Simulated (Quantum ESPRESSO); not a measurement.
**BN (F-43m): modes at Γ and the response to a field**

Which modes does BN (F-43m) have at the zone centre?

Main program and level: Quantum ESPRESSO 7.5; DFT LDA, scalar-relativistic, plane waves, PseudoDojo norm-conserving pseudopotentials.

This is a report of a sequence of runs, with most program output left out.

### Step 1. Starting point

The structure is cubic, space group F-43m (No. 216). The conventional cell has a = 3.626 Å, b = 3.626 Å, c = 3.626 Å, α = 90.00°, β = 90.00°, γ = 90.00°. Nearest to B lie 4 N at 1.57 Å. N has 4 B at 1.57 Å nearest. Farther neighbours and most contacts between anions are not listed.

### Step 2. A first look

Before anything dear is run, a loose run with smearing shows whether this is a metal and how far the cell is from rest.

Contents of probe.in:

```
&control
   calculation = 'scf'
   prefix = 'x'
   outdir = './tmp'
   pseudo_dir = './pseudo'
   tprnfor = .true.
   tstress = .true.
   verbosity = 'high'
/
&system
   ibrav = 0
   nat = 2
   ntyp = 2
   ecutwfc = 92.0
   occupations = 'smearing'
   smearing = 'gaussian'
   degauss = 0.01
/
&electrons
   conv_thr = 1.0d-07
   mixing_beta = 0.7
   electron_maxstep = 100
/
ATOMIC_SPECIES
 B      10.8100  B.upf
 N      14.0070  N.upf
CELL_PARAMETERS angstrom
    -1.813001000    0.000000000    1.813001000
     0.000000000    1.813001000    1.813001000
    -1.813001000    1.813001000    0.000000000
ATOMIC_POSITIONS crystal
 B      0.000000000   0.000000000   0.000000000
 N      0.750000000   0.750000000   0.750000000
K_POINTS automatic
 8 8 8 0 0 0
```

On the command line:

```bash
> OMP_NUM_THREADS=1 mpirun -n 4 pw.x -nk 4 -in probe.in > probe.out
```

Run time: 1.6 s. Hardware: 4 MPI ranks of Arm Neoverse V1, shared host.

Read from the output:

| Item | Value |
| --- | --- |
| volume per atom | 5.959 Å³ |
| pressure | -13.91 GPa |
| gap on the k-mesh | 4.406 eV |

A gap of 4.4 eV opens on this mesh, so the crystal is taken as an insulator; the start stands at -14 GPa.

### Step 3. Relaxing the cell and atoms

The relaxation runs at a cutoff a fifth above that of the response, since stress converges more slowly with the basis than frequencies do. Forces and stress are brought to rest with tight thresholds.

Contents of relax.in:

```
&control
   calculation = 'vc-relax'
   prefix = 'x'
   outdir = './tmp'
   pseudo_dir = './pseudo'
   tprnfor = .true.
   tstress = .true.
   forc_conv_thr = 2.0d-05
   etot_conv_thr = 1.0d-07
   nstep = 40
/
&system
   ibrav = 0
   nat = 2
   ntyp = 2
   ecutwfc = 110
   occupations = 'fixed'
   nbnd = 6
/
&electrons
   conv_thr = 1.0d-11
   mixing_beta = 0.7
   electron_maxstep = 100
/
&ions
/
&cell
   press_conv_thr = 0.2
/
ATOMIC_SPECIES
 B      10.8100  B.upf
 N      14.0070  N.upf
CELL_PARAMETERS angstrom
    -1.813001000    0.000000000    1.813001000
     0.000000000    1.813001000    1.813001000
    -1.813001000    1.813001000    0.000000000
ATOMIC_POSITIONS crystal
 B      0.000000000   0.000000000   0.000000000
 N      0.750000000   0.750000000   0.750000000
K_POINTS automatic
 10 10 10 0 0 0
```

On the command line:

```bash
> OMP_NUM_THREADS=1 mpirun -n 4 pw.x -nk 4 -in relax.in > relax.out
```

Elapsed: 14 s, on 4 MPI ranks.

The run stopped without converging: the BFGS search stopped short of its thresholds.

Forces and stress had fallen to the noise beside the minimum, so the last cell was taken on.

Over 6 steps the volume went from 5.959 to 5.742 Å³ an atom and the energy fell by 9.67 meV an atom.

### Step 4. Self-consistent run for the response

Perturbation theory inherits every error of the wavefunctions, so the threshold is set near the limit of the arithmetic. With a gap, occupations are fixed, which also allows the response to an electric field.

Contents of scf.in:

```
&control
   calculation = 'scf'
   prefix = 'x'
   outdir = './tmp'
   pseudo_dir = './pseudo'
   tprnfor = .true.
   tstress = .true.
/
&system
   ibrav = 0
   nat = 2
   ntyp = 2
   ecutwfc = 92.0
   occupations = 'fixed'
   nbnd = 6
/
&electrons
   conv_thr = 1.0d-12
   mixing_beta = 0.7
   electron_maxstep = 100
/
ATOMIC_SPECIES
 B      10.8100  B.upf
 N      14.0070  N.upf
CELL_PARAMETERS angstrom
    -1.790680992    0.000000000    1.790680992
     0.000000000    1.790680992    1.790680992
    -1.790680992    1.790680992    0.000000000
ATOMIC_POSITIONS crystal
 B      0.000000000   0.000000000   0.000000000
 N      0.750000000   0.750000000   0.750000000
K_POINTS automatic
 12 12 12 0 0 0
```

On the command line:

```bash
> OMP_NUM_THREADS=1 mpirun -n 4 pw.x -nk 4 -in scf.in > scf.out
```

Wall time 4 s (4 MPI ranks).

This step gave:

| Property | Result |
| --- | --- |
| volume per atom | 5.742 Å³ |
| pressure | 0.02800 GPa |
| gap on the k-mesh | 4.457 eV |

The cell stands at 0.028 GPa, close enough for phonons.

### Step 5. Zone-centre response

At q = 0 one unit cell holds all displacements; symmetry groups them into irreducible representations that are solved one by one. The response to a field gives ε∞ and the Born charges, which polar modes need.

Contents of ph.in:

```
phonons
&inputph
   prefix = 'x'
   outdir = './tmp'
   fildyn = 'g.dyn'
   tr2_ph = 1.0d-18
   epsil = .true.
/
0.000000000000 0.000000000000 0.000000000000
```

On the command line:

```bash
> OMP_NUM_THREADS=1 mpirun -n 4 ph.x -nk 4 -in ph.in > ph.out
```

Wall time 34 s (4 MPI ranks); 2.3 min of CPU time.

Read from the output:

- miss of the charge sum rule: 3.00e-5 e
- largest acoustic frequency at the zone centre before the sum rule: -2.32 cm⁻¹
- highest optical zone-centre mode (no LO-TO term): 1069 cm⁻¹
- lowest optical zone-centre mode: 1069 cm⁻¹
- mean high-frequency dielectric constant: 4.507
- largest Born charge in size (third of the trace): 1.878 e

Born charge (rows field, columns displacement), before the sum rule (e), principal values of the symmetric part by kind of site:

| atom | atoms with these values | low | middle | high | mean |
| --- | --- | --- | --- | --- | --- |
| B1 | 1 | 1.88 | 1.88 | 1.88 | 1.88 |
| N2 | 1 | -1.88 | -1.88 | -1.88 | -1.88 |

In full for N2:

```
-1.88  0.00  0.00
 0.00 -1.88  0.00
 0.00  0.00 -1.88
```

High-frequency dielectric tensor:

```
4.51 0.00 0.00
0.00 4.51 0.00
0.00 0.00 4.51
```

The acoustic modes at Γ come out as far as 2.3 cm⁻¹ from zero, where they should vanish, a small numerical error; the Born charges miss their sum rule by 3.0e-5 e, which is good.

### Step 6. Zone-centre analysis

A rigid shift of the crystal must cost nothing, but grids and finite bases break this; the acoustic sum rule is imposed before the matrix is diagonalised again. With Born charges the intensities follow, and the static dielectric tensor.

Contents of dynmat.in:

```
&input
   fildyn = 'g.dyn'
   asr = 'simple'
   fileig = 'dynmat.eig'
   lperm = .true.
/
```

On the command line:

```bash
> dynmat.x -in dynmat.in > dynmat.out
```

It took 0.46 s on 1 thread.

This step gave:

* mean static dielectric constant: 6.677

Unit eigenvectors of the mass-weighted matrix after the sum rule; no LO-TO term. The modes at Γ (shares of kinetic energy by element, %):

```
mode  frequency (cm⁻¹)  symmetry  B %  N %
   1               0.0  acoustic   44   56
   2               0.0  acoustic   44   56
   3               0.0  acoustic   44   56
   4            1068.6        T2   56   44
   5            1068.6        T2   56   44
   6            1068.6        T2   56   44
```

Displacements in mode 5 (1068.6 cm⁻¹), the largest set to 1:
```
B1   0.00  0.00  1.00
N2   0.00  0.00 -0.77
```

Degenerate modes summed, no LO-TO term. Lines of the infrared spectrum (strongest = 100):

```csv
position (cm⁻¹),lines merged,label,"IR intensity, relative"
1069,3,T2,100
```

Static dielectric tensor (ions relaxed, fixed cell):

```
6.68 0.00 0.00
0.00 6.68 0.00
0.00 0.00 6.68
```

The rule moves no optical mode by more than 0.1 cm⁻¹.

### Step 7. Modes along a direction of q (1 0 0)

A longitudinal polar mode sets up a macroscopic field that stiffens it; the term hangs on the direction from which q goes to zero.

Contents of dynmat.in:

```
&input
   fildyn = 'g.dyn'
   asr = 'simple'
   fileig = 'dynmat.eig'
   q(1) = 1.0
   q(2) = 0.0
   q(3) = 0.0
/
```

On the command line:

```bash
> dynmat.x -in dynmat.in > dynmat.out
```

Run time: 0.45 s. Hardware: 1 thread.

Read from the output:

```yaml
highest_mode_moved_by_the_lo_to_term: 1301 cm⁻¹
```

Zone-centre frequencies as printed; negative means imaginary. Modes:

```csv
mode,frequency (cm⁻¹)
1,0
2,0
3,0
4,1069
5,1069
6,1301
```

The field moves one mode, from 1069 to 1301 cm⁻¹; the others stay.

### Step 8. What came out

```json
{
  "volume per atom": "5.74 Å³",
  "gap on the k-mesh": "4.46 eV",
  "highest optical zone-centre mode (no LO-TO term)": "1069 cm⁻¹",
  "highest mode moved by the LO-TO term": "1301 cm⁻¹",
  "mean high-frequency dielectric constant": "4.51",
  "largest Born charge in size (third of the trace)": "1.88 e",
  "mean static dielectric constant": "6.68",
  "imaginary optical modes at the zone centre (no q mesh in this session)": "none"
}
```

At the LDA level the optical modes of BN (F-43m) at the zone centre (no LO-TO term) lie at 1069 cm⁻¹. Along the directions run, the highest mode that the macroscopic field moves lies at 1301 cm⁻¹. Lattice motion raises the mean dielectric constant from 4.507 to 6.677. The Lyddane-Sachs-Teller relation holds: (ωLO/ωTO)² is 1.48 and ε₀/ε∞ is 1.48. These are harmonic frequencies at zero temperature: anharmonic shifts and linewidths and thermal expansion are left out. The structure comes from a database and need not be the phase that is stable at ambient conditions.

[Host names and launcher messages were left out of these logs when they were recorded.]

[Logs are printed without paths, hosts, clocks, repeated set-up lines and the standing remarks that a program may print on its own settings, such as how far it seeks lower states.]

[Hosts, paths, dates, database ids (printed as entryN), source tags and the programs' standing remarks are cut or masked in the printed files.]
